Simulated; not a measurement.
# SnS: band edges against volume, part 3 of 4

Wanted: the band edges of SnS over a range of volumes. The cell was relaxed beforehand at this level; its volume lies 1.7 % under that of the starting entry.

DFT PBEsol, scalar-relativistic, plane waves, PAW.

So far, gap (eV): step 5 (curvature at the band edges, V/V0 1.06) 1.22; step 8 (V/V0 1.03) 1.22.

## Step 10: Bands over the whole zone, band mesh 10×10×4, V/V0 0.97

The input, input.yaml:

```yaml
crystal:
  lattice:
    - [4.05697515, -0.0003172504, 0.003922053]
    - [0.0003138928, 4.0569820799, 0.0036222345]
    - [0.1351618041, 1.5351246452, 10.5000389524]
  atoms:
    - { symbol: Sn, position: [0.2548580034, 0.3012310571, 0.3655352163] }
    - { symbol: Sn, position: [0.7451419966, 0.6987689429, 0.6344647837] }
    - { symbol: S, position: [0.246107469, 0.2085808828, 0.6087984978] }
    - { symbol: S, position: [0.753892531, 0.7914191172, 0.3912015022] }
kpoints:
  mp_grid: { grid: [8, 8, 4] }
  band_path:
    path:
      - [[0.0, 0.0, 0.0], [-0.5, 0.0, 0.0]]
      - [[0.0, -0.5, 0.0], [0.0, 0.0, 0.0], [0.0, 0.0, 0.5]]
      - [[0.5, 0.5, 0.5], [0.0, 0.0, 0.0], [0.0, 0.5, 0.5]]
      - [[0.5, 0.0, 0.5], [0.0, 0.0, 0.0], [-0.5, 0.5, 0.0]]
    npoints: 8
hamiltonian:
  xc: pbesol
scf:
  occupations: { method: gaussian, width: 0.01 }
  n_extra_bands: 10
output:
  eigenvalues: true
  boltztrap: { nscf_kmesh: [10, 10, 4] }
checkpoint:
  read: start.run
  write: ck
  compress: false
  write_wavefunctions: false
  write_every: 100000
```

Command:

```
$ dft run input.yaml --threads 4 --pin off --max-ram 8192MiB --backend cpu --events-out ev --progress --plain --runs-dir out
```

Numbers of over 12 decimals in the logs are rounded to 6 here.

The log of the run:

```text
[...]
Crystal: 4 atoms, lattice volume = 172.796 Å³
Basis set: ecut = 420 eV, 3385 PW (Γ)
Bands: 30, of which v1, the nominal top of the filled ones, is band 20 counted from 1 (19 counted from 0)
Symmetry: 2 space group operations
[...]
k-points: 132 of 256
[...]
--- Band table (eV; the first three rows and the last of 132) ---
  k-point 0: bands = [... 16 lower, -0.9036, 0.5197, 0.5197, 2.3208, 4.0569, 5.9919, 6.2180, 7.3630, ... 6 higher]
  k-point 1: bands = [... 16 lower, -0.9036, 0.5197, 0.5197, 2.3203, 3.9438, 6.2180, 6.3771, 7.3638, ... 6 higher]
  k-point 2: bands = [... 16 lower, -0.9036, 0.5197, 0.5197, 2.3199, 3.8488, 6.2181, 7.0286, 7.3627, ... 6 higher]
  k-point 131: bands = [... 16 lower, -1.0753, -1.0753, 0.6767, 0.6769, 6.4464, 6.4532, 7.0760, 7.0822, ... 6 higher]
[key lines of the parts left out:]
SCF converged after 3 iterations
Free energy (F): -13670.910059 eV
Fermi energy:    3.213974 eV
```

The job ended after 19 s (4 threads of Arm Neoverse V1, shared host; peak memory 0.78 GiB).

## Step 11: Effective masses, V/V0 0.97

input.yaml, the sections that differ from step 10:

```yaml
kpoints:
  mp_grid: { grid: [8, 8, 4] }
output:
  eigenvalues: true
  eigenstates:
    kpoints:
      - [3.49e-07, 0.403616438, 0.250220438]
      - [0.005165851, 0.403616837, 0.250392532]
      - [-5.5e-08, 0.408781948, 0.25217502]
      - [5.343e-06, 0.40362105, 0.263589503]
      - [0.003652625, 0.407269287, 0.251724224]
      - [0.003653196, 0.399964153, 0.248960029]
      - [0.003656441, 0.403619981, 0.259795483]
      - [0.003649379, 0.403613459, 0.24088877]
      [... 257 more points cut here ...]
# crystal, hamiltonian, scf, checkpoint: as in step 10
```

The log of the run:

```text
[...]
Crystal: 4 atoms, lattice volume = 172.796 Å³
Basis set: ecut = 420 eV, 3385 PW (Γ)
Bands: 30, of which v1, the nominal top of the filled ones, is band 20 counted from 1 (19 counted from 0)
Symmetry: 2 space group operations
[...]
k-points: 132 of 256
[...]
--- Band table (eV; the first three rows and the last of 132) ---
  k-point 0: bands = [... 16 lower, -0.9036, 0.5197, 0.5197, 2.3208, 4.0569, 5.9919, 6.2180, 7.3630, ... 6 higher]
  k-point 1: bands = [... 16 lower, -0.9036, 0.5197, 0.5197, 2.3203, 3.9438, 6.2180, 6.3771, 7.3638, ... 6 higher]
  k-point 2: bands = [... 16 lower, -0.9036, 0.5197, 0.5197, 2.3199, 3.8488, 6.2181, 7.0286, 7.3627, ... 6 higher]
  k-point 131: bands = [... 16 lower, -1.0753, -1.0753, 0.6767, 0.6769, 6.4464, 6.4532, 7.0760, 7.0822, ... 6 higher]
[key lines of the parts left out:]
SCF converged after 3 iterations
Free energy (F): -13670.910059 eV
Fermi energy:    3.213974 eV
```

Elapsed: 21 s, on 4 threads; peak memory 0.88 GiB.

Principal masses from central differences at 0.008 and 0.03 1/Å; none where several bands meet, where no mass tensor could be fitted or where the gap at the point is too small for a parabola; further search points (duplicates, points on the flank of a listed extremum, points without a mass tensor) are left out. Band extrema:

```
      band           point      k1      k2       k3  valleys in the zone  degeneracy  E - E_VBM (eV)  direct gap there (eV)  m1 (m_e)  m2 (m_e)  m3 (m_e)  DOS mass of one valley (m_e)  conductivity mass (m_e)  non-parabolicity (1/eV)
conduction    (0,0.4,0.25)       0  0.4036   0.2502                    2           1           1.214                  1.228     0.138     0.152      31.1                         0.867                    0.216                        -
conduction               Z       0       0     -0.5                    1           1           1.251                  1.529     0.787      1.09      1.09                          0.98                    0.968                        -
   valence   (0,0.39,-0.3)       0  0.3929  -0.3023                    2           1               0                  1.223     0.119     0.159      17.7                         0.694                    0.203                     0.93
   valence  (0.39,0,-0.49)  0.3925       0  -0.4857                    2           1         -0.0013                  1.221     0.119     0.158      24.5                         0.774                    0.203                     0.99
```

At V/V0 = 0.97 the gap is 1.21 eV, from k = (0, 0.39, -0.3) to k = (0, 0.4, 0.25), against 1.22 eV (k = (0, 0.39, -0.29) to k = (0, 0.4, 0.25)) at 1.03.

## Step 12: Another volume, V/V0 0.94

The next volume of the series.

The cell differs from the one that the last finished run ended in (a 4.057 → 3.974 Å, b 4.057 → 3.974 Å, c 10.613 → 10.711 Å, α 81.6 → 81.9°).

The input, input.yaml:

```yaml
crystal:
  lattice:
    - [3.9739594593, -0.0003078449, 0.0036642001]
    - [0.0003104297, 3.9740045989, 0.0033395401]
    - [0.131628633, 1.5029018588, 10.6046237888]
  atoms:
    - { symbol: Sn, position: [0.2548593275, 0.2998248756, 0.3695582703] }
    - { symbol: Sn, position: [0.7451406725, 0.7001751244, 0.6304417297] }
    - { symbol: S, position: [0.2462346888, 0.209854318, 0.6054917379] }
    - { symbol: S, position: [0.7537653112, 0.790145682, 0.3945082621] }
kpoints:
  mp_grid: { grid: [8, 8, 4] }
hamiltonian:
  xc: pbesol
scf:
  occupations: { method: gaussian, width: 0.02 }
output:
  forces: true
  stress: true
  eigenvalues: true
relax:
  adjacent_minimum: "off"
  f_tol: 0.001
  max_steps: 60
  cell: { stress_tol: 0.02, fix: [volume] }
```

The log of the run:

```text
[...]
Crystal: 4 atoms, lattice volume = 167.452 Å³
Basis set: ecut = 420 eV, 3275 PW (Γ), exchange–correlation on 54×54×144 points (8 copies of the dense FFT grid, shifted against one another)
Bands: 24, of which v1, the nominal top of the filled ones, is band 20 counted from 1 (19 counted from 0)
Symmetry: 2 space group operations
[...]
k-points: 132 of 256
[...]
cell:  # Å, volume = 167.4520 Å³
    - [4.056654, -0.00031735, 0.00395956]
    - [0.000313714, 4.056672, 0.00368907]
    - [0.135549, 1.535457, 10.176952]
  atoms:
    - { symbol: Sn, position: [0.255013, 0.302884, 0.361201] }
    - { symbol: Sn, position: [0.744987, 0.697116, 0.638799] }
    - { symbol: S, position: [0.245973, 0.207275, 0.612179] }
    - { symbol: S, position: [0.754027, 0.792725, 0.387821] }
[key lines of the parts left out:]
SCF converged after 6 iterations
Free energy (F): -13670.910197 eV
Fermi energy:    3.425064 eV
P = ⅓ Tr σ = -0.0021 GPa (-0.021 kbar)
```

Wall time 60 s (4 threads); peak memory 0.77 GiB; 3.9 min of CPU time.

Relaxation path:

```
step  energy less that of the first step (eV)  largest force component (eV/Å)  pressure (GPa)  volume (Å³)
   1                                   0.0000                          0.5451            2.24       167.45
   2                                  -0.0537                          0.2306           -0.63       167.45
   3                                  -0.0686                          0.0300            0.10       167.45
   4                                  -0.0701                          0.0087            0.11       167.45
   5                                  -0.0709                          0.0014            0.02       167.45
   6                                  -0.0709                          0.0006            0.00       167.45
  7*                                  -0.0710                          0.0008            0.00       167.45
```

Relaxation steps marked * repeat the geometry before them on a plane-wave basis chosen anew for their cell, so energy and pressure can jump there.

The run keeps the 2 symmetry operations that it works with, so distortions that break them were not tested.

```
cell as run  before  after  change
      a (Å)   3.974  4.057  +2.1 %
      b (Å)   3.974  4.057  +2.1 %
      α (°)   81.89  81.37  -0.6 %
      β (°)   89.24  89.19  -0.1 %
```

The atoms that moved most (Å, along periodic axes as changes of fractional coordinates times the final cell, across vacuum about the mean position):

```
atom      dx      dy      dz  length
 Sn2   0.000  -0.008   0.031   0.032
 Sn1   0.000   0.008  -0.031   0.032
  S4   0.001   0.007  -0.024   0.025
  S3  -0.001  -0.007   0.024   0.025
```

Final coordinates:

```cif
data_structure
_symmetry_space_group_name_H-M 'P 1'
_symmetry_Int_Tables_number 1
_cell_length_a 4.0567
_cell_length_b 4.0567
_cell_length_c 10.2930
_cell_angle_alpha 81.369
_cell_angle_beta 89.191
_cell_angle_gamma 90.000
_cell_volume 167.45
loop_
_atom_site_label
_atom_site_type_symbol
_atom_site_fract_x
_atom_site_fract_y
_atom_site_fract_z
_atom_site_occupancy
Sn1 Sn 0.25501 0.30288 0.36120 1
Sn2 Sn 0.74499 0.69712 0.63880 1
S3 S 0.24597 0.20728 0.61218 1
S4 S 0.75403 0.79272 0.38782 1
```

The relaxation ends with a largest force component of 7.8e-4 eV/Å.

## Step 13: Bands over the whole zone, band mesh 10×10×4, V/V0 0.94

The input, input.yaml:

```yaml
crystal:
  lattice:
    - [4.0566540053, -0.0003173503, 0.003959561]
    - [0.0003137137, 4.0566720143, 0.0036890737]
    - [0.1355491489, 1.5354572126, 10.1769523409]
  atoms:
    - { symbol: Sn, position: [0.2550127349, 0.3028841598, 0.3612012438] }
    - { symbol: Sn, position: [0.7449872651, 0.6971158402, 0.6387987562] }
    - { symbol: S, position: [0.2459726179, 0.2072752188, 0.6121794041] }
    - { symbol: S, position: [0.7540273821, 0.7927247812, 0.3878205959] }
kpoints:
  mp_grid: { grid: [8, 8, 4] }
  band_path:
    path:
      - [[0.0, 0.0, 0.0], [-0.5, 0.0, 0.0]]
      - [[0.0, -0.5, 0.0], [0.0, 0.0, 0.0], [0.0, 0.0, 0.5]]
      - [[0.5, 0.5, 0.5], [0.0, 0.0, 0.0], [0.0, 0.5, 0.5]]
      - [[0.5, 0.0, 0.5], [0.0, 0.0, 0.0], [-0.5, 0.5, 0.0]]
    npoints: 8
hamiltonian:
  xc: pbesol
scf:
  occupations: { method: gaussian, width: 0.01 }
  n_extra_bands: 10
output:
  eigenvalues: true
  boltztrap: { nscf_kmesh: [10, 10, 4] }
checkpoint:
  read: start.run
  write: ck
  compress: false
  write_wavefunctions: false
  write_every: 100000
```

The log of the run:

```text
[...]
Crystal: 4 atoms, lattice volume = 167.452 Å³
Basis set: ecut = 420 eV, 3295 PW (Γ)
Bands: 30, of which v1, the nominal top of the filled ones, is band 20 counted from 1 (19 counted from 0)
Symmetry: 2 space group operations
[...]
k-points: 132 of 256
[...]
--- Band table (eV; the first three rows and the last of 132) ---
  k-point 0: bands = [... 16 lower, -0.6800, 0.7444, 0.7445, 2.5470, 4.3100, 6.2098, 6.4419, 7.5857, ... 6 higher]
  k-point 1: bands = [... 16 lower, -0.6799, 0.7444, 0.7444, 2.5464, 4.1638, 6.4420, 6.6462, 7.5869, ... 6 higher]
  k-point 2: bands = [... 16 lower, -0.6799, 0.7444, 0.7444, 2.5457, 4.0450, 6.4420, 7.3432, 7.5852, ... 6 higher]
  k-point 131: bands = [... 16 lower, -0.8512, -0.8511, 0.9009, 0.9013, 6.6646, 6.6740, 7.3008, 7.3093, ... 6 higher]
[key lines of the parts left out:]
SCF converged after 3 iterations
Free energy (F): -13670.910236 eV
Fermi energy:    3.424301 eV
```

Wall time 19 s (4 threads); peak memory 0.77 GiB; 74 s of CPU time.

## Step 14: Effective masses, V/V0 0.94

input.yaml, the sections that differ from step 13:

```yaml
kpoints:
  mp_grid: { grid: [8, 8, 4] }
output:
  eigenvalues: true
  eigenstates:
    kpoints:
      - [1.078e-06, 0.403659626, 0.250170333]
      - [0.005166171, 0.403660026, 0.250342919]
      - [6.74e-07, 0.408824741, 0.252125338]
      - [6.12e-06, 0.403664323, 0.263128031]
      - [0.003653064, 0.407312197, 0.251674767]
      - [0.003653636, 0.400007621, 0.248909973]
      - [0.003656915, 0.40366323, 0.259454846]
      - [0.003649785, 0.403656587, 0.241129894]
      [... 257 more points cut here ...]
# crystal, hamiltonian, scf, checkpoint: as in step 13
```

The log of the run:

```text
[...]
Crystal: 4 atoms, lattice volume = 167.452 Å³
Basis set: ecut = 420 eV, 3295 PW (Γ)
Bands: 30, of which v1, the nominal top of the filled ones, is band 20 counted from 1 (19 counted from 0)
Symmetry: 2 space group operations
[...]
k-points: 132 of 256
[...]
--- Band table (eV; the first three rows and the last of 132) ---
  k-point 0: bands = [... 16 lower, -0.6800, 0.7444, 0.7445, 2.5470, 4.3100, 6.2098, 6.4419, 7.5857, ... 6 higher]
  k-point 1: bands = [... 16 lower, -0.6799, 0.7444, 0.7444, 2.5464, 4.1638, 6.4420, 6.6462, 7.5869, ... 6 higher]
  k-point 2: bands = [... 16 lower, -0.6799, 0.7444, 0.7444, 2.5457, 4.0450, 6.4420, 7.3432, 7.5852, ... 6 higher]
  k-point 131: bands = [... 16 lower, -0.8512, -0.8511, 0.9009, 0.9013, 6.6646, 6.6740, 7.3008, 7.3093, ... 6 higher]
[key lines of the parts left out:]
SCF converged after 3 iterations
Free energy (F): -13670.910236 eV
Fermi energy:    3.424301 eV
```

Elapsed: 21 s, on 4 threads; peak memory 0.86 GiB; 81 s of CPU time.

At V/V0 = 0.94 the gap is 1.21 eV, from k = (0, 0.39, -0.31) to k = (0, 0.4, 0.25), against 1.21 eV (k = (0, 0.39, -0.3) to k = (0, 0.4, 0.25)) at 0.97.

## Step 15: Another volume, V/V0 0.9

The next volume of the series.

The cell differs from the one that the last finished run ended in (a 4.057 → 3.917 Å, b 4.057 → 3.917 Å, c 10.293 → 10.557 Å, α 81.4 → 81.9°).

The input, input.yaml:

```yaml
crystal:
  lattice:
    - [3.9167722354, -0.0003034149, 0.0036114705]
    - [0.0003059624, 3.9168167254, 0.0032914825]
    - [0.1297344325, 1.4812743646, 10.4520180562]
  atoms:
    - { symbol: Sn, position: [0.2548593275, 0.2998248756, 0.3695582703] }
    - { symbol: Sn, position: [0.7451406725, 0.7001751244, 0.6304417297] }
    - { symbol: S, position: [0.2462346888, 0.209854318, 0.6054917379] }
    - { symbol: S, position: [0.7537653112, 0.790145682, 0.3945082621] }
kpoints:
  mp_grid: { grid: [8, 8, 4] }
hamiltonian:
  xc: pbesol
scf:
  occupations: { method: gaussian, width: 0.02 }
output:
  forces: true
  stress: true
  eigenvalues: true
relax:
  adjacent_minimum: "off"
  f_tol: 0.001
  max_steps: 60
  cell: { stress_tol: 0.02, fix: [volume] }
```

The log of the run:

```text
[...]
Crystal: 4 atoms, lattice volume = 160.326 Å³
Basis set: ecut = 420 eV, 3163 PW (Γ), exchange–correlation on 54×54×144 points (8 copies of the dense FFT grid, shifted against one another)
Bands: 24, of which v1, the nominal top of the filled ones, is band 20 counted from 1 (19 counted from 0)
Symmetry: 2 space group operations
[...]
k-points: 132 of 256
[...]
cell:  # Å, volume = 160.3264 Å³
    - [4.056740, -0.000317297, 0.00401459]
    - [0.00031372, 4.056760, 0.00380505]
    - [0.136098, 1.536164, 9.743584]
  atoms:
    - { symbol: Sn, position: [0.255230, 0.305239, 0.355029] }
    - { symbol: Sn, position: [0.744770, 0.694761, 0.644971] }
    - { symbol: S, position: [0.245794, 0.205359, 0.617192] }
    - { symbol: S, position: [0.754206, 0.794641, 0.382808] }
[key lines of the parts left out:]
SCF converged after 7 iterations
Free energy (F): -13670.910585 eV
Fermi energy:    3.726485 eV
P = ⅓ Tr σ = -0.0067 GPa (-0.067 kbar)
```

Run time: 81 s. Hardware: 4 threads; peak memory 0.76 GiB.

The relaxation ends with a largest force component of 3.6e-4 eV/Å.

## Step 16: Bands over the whole zone, band mesh 10×10×6, V/V0 0.9

The input, input.yaml:

```yaml
crystal:
  lattice:
    - [4.0567399793, -0.0003172972, 0.0040145854]
    - [0.0003137197, 4.0567600936, 0.0038050455]
    - [0.1360984936, 1.5361641296, 9.7435844973]
  atoms:
    - { symbol: Sn, position: [0.2552300477, 0.3052385397, 0.3550293732] }
    - { symbol: Sn, position: [0.7447699523, 0.6947614603, 0.6449706268] }
    - { symbol: S, position: [0.2457940657, 0.2053587041, 0.6171917912] }
    - { symbol: S, position: [0.7542059343, 0.7946412959, 0.3828082088] }
kpoints:
  mp_grid: { grid: [8, 8, 4] }
  band_path:
    path:
      - [[0.0, 0.0, 0.0], [-0.5, 0.0, 0.0]]
      - [[0.0, -0.5, 0.0], [0.0, 0.0, 0.0], [0.0, 0.0, 0.5]]
      - [[0.5, 0.5, 0.5], [0.0, 0.0, 0.0], [0.0, 0.5, 0.5]]
      - [[0.5, 0.0, 0.5], [0.0, 0.0, 0.0], [-0.5, 0.5, 0.0]]
    npoints: 8
hamiltonian:
  xc: pbesol
scf:
  occupations: { method: gaussian, width: 0.01 }
  n_extra_bands: 10
output:
  eigenvalues: true
  boltztrap: { nscf_kmesh: [10, 10, 6] }
checkpoint:
  read: start.run
  write: ck
  compress: false
  write_wavefunctions: false
  write_every: 100000
```

The log of the run:

```text
[...]
Crystal: 4 atoms, lattice volume = 160.326 Å³
Basis set: ecut = 420 eV, 3137 PW (Γ)
Bands: 30, of which v1, the nominal top of the filled ones, is band 20 counted from 1 (19 counted from 0)
Symmetry: 2 space group operations
[...]
k-points: 132 of 256
[...]
--- Band table (eV; the first three rows and the last of 132) ---
  k-point 0: bands = [... 16 lower, -0.3581, 1.0656, 1.0659, 2.8683, 4.6876, 6.5372, 6.7636, 7.9064, ... 6 higher]
  k-point 1: bands = [... 16 lower, -0.3581, 1.0657, 1.0658, 2.8674, 4.4824, 6.7637, 7.0544, 7.9086, ... 6 higher]
  k-point 2: bands = [... 16 lower, -0.3580, 1.0656, 1.0658, 2.8663, 4.3235, 6.7638, 7.7993, 7.9054, ... 6 higher]
  k-point 131: bands = [... 16 lower, -0.5299, -0.5298, 1.2228, 1.2236, 6.9739, 6.9881, 7.6317, 7.6440, ... 6 higher]
[key lines of the parts left out:]
SCF converged after 3 iterations
Free energy (F): -13670.910621 eV
Fermi energy:    3.725762 eV
```

Wall time 23 s (4 threads); peak memory 0.88 GiB.

(Continued in part 4 of 4.)

[Launcher and loader lines and one remark on files are left out of these logs.]

[Logs are printed without paths, hosts, clocks, repeated set-up lines and the standing remarks that a program may print on its own settings, such as how far it seeks lower states.]

[Hosts, paths, dates, database ids (printed as entryN), source tags and the programs' standing remarks are cut or masked in the printed files.]
